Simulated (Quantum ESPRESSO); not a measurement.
**BN (F-43m): what a setting does to the phonons**

Wanted: convergence of the phonon frequencies of BN (F-43m).

Method: DFT LDA, scalar-relativistic, plane waves, PseudoDojo norm-conserving pseudopotentials, in Quantum ESPRESSO 7.5.

## Step 1: The structure

Symmetry: F-43m, No. 216, cubic system. Conventional cell: a = 3.626 Å, b = 3.626 Å, c = 3.626 Å, α = 90.00°, β = 90.00°, γ = 90.00°. B has 4 N at 1.57 Å nearest. N has 4 B at 1.57 Å nearest. Farther neighbours and most contacts between anions are not listed.

## Step 2: A first look

Before anything dear is run, a loose run with smearing shows whether this is a metal and how far the cell is from rest.

Input file probe.in:

```
&CONTROL
  calculation = 'scf'
  prefix      = 'x'
  outdir      = './tmp'
  pseudo_dir  = './pseudo'
  tprnfor     = .true.
  tstress     = .true.
  verbosity   = 'high'
/
&SYSTEM
  ibrav       = 0
  nat         = 2
  ntyp        = 2
  ecutwfc     = 92.0
  occupations = 'smearing'
  smearing    = 'gaussian'
  degauss     = 0.01
/
&ELECTRONS
  conv_thr         = 1.0d-07
  mixing_beta      = 0.7
  electron_maxstep = 100
/
ATOMIC_SPECIES
 B      10.8100  B.upf
 N      14.0070  N.upf
CELL_PARAMETERS angstrom
    -1.813001000    0.000000000    1.813001000
     0.000000000    1.813001000    1.813001000
    -1.813001000    1.813001000    0.000000000
ATOMIC_POSITIONS crystal
 B      0.000000000   0.000000000   0.000000000
 N      0.750000000   0.750000000   0.750000000
K_POINTS automatic
 8 8 8 0 0 0
```

Launch:

```bash
$ OMP_NUM_THREADS=1 mpirun -n 4 pw.x -nk 4 -in probe.in > probe.out
```

Output:

```text
[banners, grids, parts of the stress and lines that vanish by symmetry left out]
Program PWSCF v.7.5
     Message from routine setup:
     using ibrav=0 with symmetry is DISCOURAGED, use correct ibrav instead
[...]
kinetic-energy cutoff     =      92.0000  Ry
     charge density cutoff     =     368.0000  Ry
     scf convergence threshold =      1.0E-07
[...]
Exchange-correlation= SLA  PW   NOGX NOGC
                           (   1   4   0   0   0   0   0)
[...]
24 Sym. Ops. (no inversion) found
[...]
(     0          1          0      )
                  (     0          0          1      )
[...]
(  0.0000000  1.0000000  0.0000000 )
                  ( -0.0000000 -0.0000000  1.0000000 )
[...]
(     1          0         -1      )
                  (     0          0         -1      )
[...]
(  0.0000000  1.0000000  0.0000000 )
[...]
(    -1          0          1      )
                  (    -1          0          0      )
[...]
( -0.0000000 -0.0000000  1.0000000 )
                  (  0.0000000 -1.0000000 -0.0000000 )
[...]
number of k points=    29  Gaussian smearing, width (Ry)=  0.0100
[...]
End of self-consistent calculation
[...]
the Fermi energy is    14.5872 ev
!    total energy              =     -26.85054807 Ry
[...]
convergence has been achieved in   6 iterations
[...]
atom    1 type  1   force =     0.00000000    0.00000000    0.00000000
     atom    2 type  2   force =     0.00000000    0.00000000    0.00000000
[...]
Total force =     0.000000     Total SCF correction =     0.000000
[...]
total   stress  (Ry/bohr**3)                   (kbar)     P=     -139.06
[...]
XML data file, charge density, pseudopotentials, collected wavefunctions

   JOB DONE.
```

Wall time 1.6 s (4 MPI ranks of Arm Neoverse V1, shared host); 6.1 s of CPU time.

Numbers from this step:

```yaml
volume_per_atom: 5.959 Å³
pressure: -13.91 GPa
gap_on_the_k_mesh: 4.406 eV
```

A gap of 4.4 eV opens on this mesh, so the crystal is taken as an insulator; the start stands at -14 GPa.

## Step 3: Relaxing the cell and atoms

The relaxation runs at a cutoff a fifth above that of the response, since stress converges more slowly with the basis than frequencies do. Forces and stress are brought to rest with tight thresholds.

Input file relax.in:

```
&CONTROL
  calculation   = 'vc-relax'
  prefix        = 'x'
  outdir        = './tmp'
  pseudo_dir    = './pseudo'
  tprnfor       = .true.
  tstress       = .true.
  forc_conv_thr = 2.0d-05
  etot_conv_thr = 1.0d-07
  nstep         = 40
/
&SYSTEM
  ibrav       = 0
  nat         = 2
  ntyp        = 2
  ecutwfc     = 110
  occupations = 'fixed'
  nbnd        = 6
/
&ELECTRONS
  conv_thr         = 1.0d-11
  mixing_beta      = 0.7
  electron_maxstep = 100
/
&IONS
/
&CELL
  press_conv_thr = 0.2
/
ATOMIC_SPECIES
 B      10.8100  B.upf
 N      14.0070  N.upf
CELL_PARAMETERS angstrom
    -1.813001000    0.000000000    1.813001000
     0.000000000    1.813001000    1.813001000
    -1.813001000    1.813001000    0.000000000
ATOMIC_POSITIONS crystal
 B      0.000000000   0.000000000   0.000000000
 N      0.750000000   0.750000000   0.750000000
K_POINTS automatic
 10 10 10 0 0 0
```

Launch:

```bash
$ OMP_NUM_THREADS=1 mpirun -n 4 pw.x -nk 4 -in relax.in > relax.out
```

Output:

```text
[banners, grids, parts of the stress and lines that vanish by symmetry left out]
[banner, memory and clock lines left out]
Program PWSCF v.7.5

[...]
kinetic-energy cutoff     =     110.0000  Ry
     charge density cutoff     =     440.0000  Ry
     scf convergence threshold =      1.0E-11
[...]
energy convergence thresh.=      1.0E-07
     force convergence thresh. =      2.0E-05
     press convergence thresh. =      2.0E-01
     Exchange-correlation= SLA  PW   NOGX NOGC
                           (   1   4   0   0   0   0   0)
[...]
24 Sym. Ops. (no inversion) found
[...]
number of k points=    47
[...]
c_bands:  1 eigenvalues not converged
[...]
End of self-consistent calculation
[...]
highest occupied, lowest unoccupied level (ev):    10.7637   15.1703
!    total energy              =     -26.85058789 Ry
[...]
convergence has been achieved in  14 iterations
[...]
atom    1 type  1   force =    -0.00000000   -0.00000000    0.00000000
     atom    2 type  2   force =    -0.00000000   -0.00000000    0.00000000
     Total force =     0.000000     Total SCF correction =     0.000000
[...]
total   stress  (Ry/bohr**3)                   (kbar)     P=     -138.85
[...]
number of bfgs steps    =   0
[...]
CELL_PARAMETERS (angstrom)
[...]
ATOMIC_POSITIONS (crystal)
B                0.0000000000        0.0000000000       -0.0000000000
N                0.7500000000        0.7500000000        0.7500000000
[...]
New effective cutoffs (rho, wfc):  461.26  115.36
[...]
End of self-consistent calculation
[...]
highest occupied, lowest unoccupied level (ev):    11.9333   16.4367
!    total energy              =     -26.85072627 Ry
[...]
convergence has been achieved in   9 iterations
[...]
atom    1 type  1   force =     0.00000000    0.00000000   -0.00000000
     atom    2 type  2   force =    -0.00000000   -0.00000000    0.00000000
     Total force =     0.000000     Total SCF correction =     0.000000
[...]
total   stress  (Ry/bohr**3)                   (kbar)     P=      147.34
[...]
number of bfgs steps    =   1
[...]
CELL_PARAMETERS (angstrom)
[...]
ATOMIC_POSITIONS (crystal)
B               -0.0000000000        0.0000000000       -0.0000000000
N                0.7500000000        0.7500000000        0.7500000000
[...]
ATOMIC_POSITIONS (crystal)
[...]
New effective cutoffs (rho, wfc):  450.74  112.73
[...]
End of self-consistent calculation
[...]
highest occupied, lowest unoccupied level (ev):    11.3591   15.8161
!    total energy              =     -26.85200999 Ry
[...]
convergence has been achieved in   6 iterations
[...]
atom    1 type  1   force =    -0.00000000    0.00000000   -0.00000000
     atom    2 type  2   force =    -0.00000000    0.00000000    0.00000000
     Total force =     0.000000     Total SCF correction =     0.000000
[...]
total   stress  (Ry/bohr**3)                   (kbar)     P=       -0.30
[...]
number of bfgs steps    =   3
[...]
small trust_radius: resetting bfgs history
[...]
CELL_PARAMETERS (angstrom)
[...]
ATOMIC_POSITIONS (crystal)
[...]
New effective cutoffs (rho, wfc):  450.78  112.74
[...]
End of self-consistent calculation
[...]
highest occupied, lowest unoccupied level (ev):    11.3616   15.8188
!    total energy              =     -26.85200999 Ry
[...]
convergence has been achieved in   6 iterations
[...]
atom    1 type  1   force =     0.00000000   -0.00000000    0.00000000
     atom    2 type  2   force =    -0.00000000    0.00000000   -0.00000000
     Total force =     0.000000     Total SCF correction =     0.000000
[...]
total   stress  (Ry/bohr**3)                   (kbar)     P=        0.31
[...]
number of bfgs steps    =   4
[...]
resetting bfgs history
     Message from routine bfgs:
[...]
CELL_PARAMETERS (angstrom)
[...]
ATOMIC_POSITIONS (crystal)
[...]
New effective cutoffs (rho, wfc):  450.78  112.74
[...]
End of self-consistent calculation
[...]
highest occupied, lowest unoccupied level (ev):    11.3616   15.8188
!    total energy              =     -26.85200999 Ry
[...]
convergence has been achieved in   1 iterations
[...]
atom    1 type  1   force =     0.00000000    0.00000000    0.00000000
     atom    2 type  2   force =    -0.00000000   -0.00000000    0.00000000
     Total force =     0.000000     Total SCF correction =     0.000000
[...]
total   stress  (Ry/bohr**3)                   (kbar)     P=        0.31
[...]
Message from routine bfgs:
[...]
bfgs failed after   6 scf cycles and   4 bfgs steps, convergence not achieved
[...]
End of BFGS Geometry Optimization
     Final enthalpy           =     -26.8520099898 Ry
     File ./tmp/x.bfgs deleted, as requested
[...]
CELL_PARAMETERS (angstrom)
[...]
ATOMIC_POSITIONS (crystal)
B               -0.0000000000        0.0000000000        0.0000000000
N                0.7500000000        0.7500000000        0.7500000000
[...]
XML data file, charge density, pseudopotentials, collected wavefunctions
```

It took 13 s on 4 MPI ranks.

The run stopped without converging: the BFGS search stopped short of its thresholds.

Forces and stress had fallen to the noise beside the minimum, so the last cell was taken on.

Over 6 steps the volume went from 5.959 to 5.742 Å³ an atom and the energy fell by 9.67 meV an atom.

## Step 4: Ground state

Perturbation theory inherits every error of the wavefunctions, so the threshold is set near the limit of the arithmetic. With a gap, occupations are fixed, which also allows the response to an electric field.

Input file scf.in:

```
&CONTROL
  calculation = 'scf'
  prefix      = 'x'
  outdir      = './tmp'
  pseudo_dir  = './pseudo'
  tprnfor     = .true.
  tstress     = .true.
/
&SYSTEM
  ibrav       = 0
  nat         = 2
  ntyp        = 2
  ecutwfc     = 92.0
  occupations = 'fixed'
  nbnd        = 6
/
&ELECTRONS
  conv_thr         = 1.0d-12
  mixing_beta      = 0.7
  electron_maxstep = 100
/
ATOMIC_SPECIES
 B      10.8100  B.upf
 N      14.0070  N.upf
CELL_PARAMETERS angstrom
    -1.790680992    0.000000000    1.790680992
     0.000000000    1.790680992    1.790680992
    -1.790680992    1.790680992    0.000000000
ATOMIC_POSITIONS crystal
 B      0.000000000   0.000000000   0.000000000
 N      0.750000000   0.750000000   0.750000000
K_POINTS automatic
 12 12 12 0 0 0
```

Launch:

```bash
$ OMP_NUM_THREADS=1 mpirun -n 4 pw.x -nk 4 -in scf.in > scf.out
```

Output:

```text
[banners, grids, parts of the stress and lines that vanish by symmetry left out]
[banner, memory and clock lines left out]
Program PWSCF v.7.5

[...]
kinetic-energy cutoff     =      92.0000  Ry
     charge density cutoff     =     368.0000  Ry
     scf convergence threshold =      1.0E-12
[...]
Exchange-correlation= SLA  PW   NOGX NOGC
                           (   1   4   0   0   0   0   0)
[...]
24 Sym. Ops. (no inversion) found
[...]
number of k points=    72
[...]
c_bands:  1 eigenvalues not converged
[...]
c_bands:  1 eigenvalues not converged
[...]
End of self-consistent calculation
[...]
highest occupied, lowest unoccupied level (ev):    11.3616   15.8188
!    total energy              =     -26.85198683 Ry
[...]
convergence has been achieved in  14 iterations
[...]
atom    1 type  1   force =     0.00000000    0.00000000    0.00000000
     atom    2 type  2   force =     0.00000000   -0.00000000   -0.00000000
     Total force =     0.000000     Total SCF correction =     0.000000
[...]
total   stress  (Ry/bohr**3)                   (kbar)     P=        0.28
[...]
XML data file, charge density, pseudopotentials, collected wavefunctions
```

The job ended after 3.9 s (4 MPI ranks; 15 s of CPU time).

This step gave:

| Item | Value |
| --- | --- |
| volume per atom | 5.742 Å³ |
| pressure | 0.02800 GPa |
| gap on the k-mesh | 4.457 eV |

The cell stands at 0.028 GPa, close enough for phonons.

(Continued in part 2 of 4.)

[Host names and launcher messages were left out of these logs when they were recorded.]

[Logs are printed without paths, hosts, clocks, repeated set-up lines and the standing remarks that a program may print on its own settings, such as how far it seeks lower states.]

[Hosts, paths, dates, database ids (printed as entryN), source tags and the programs' standing remarks are cut or masked in the printed files.]
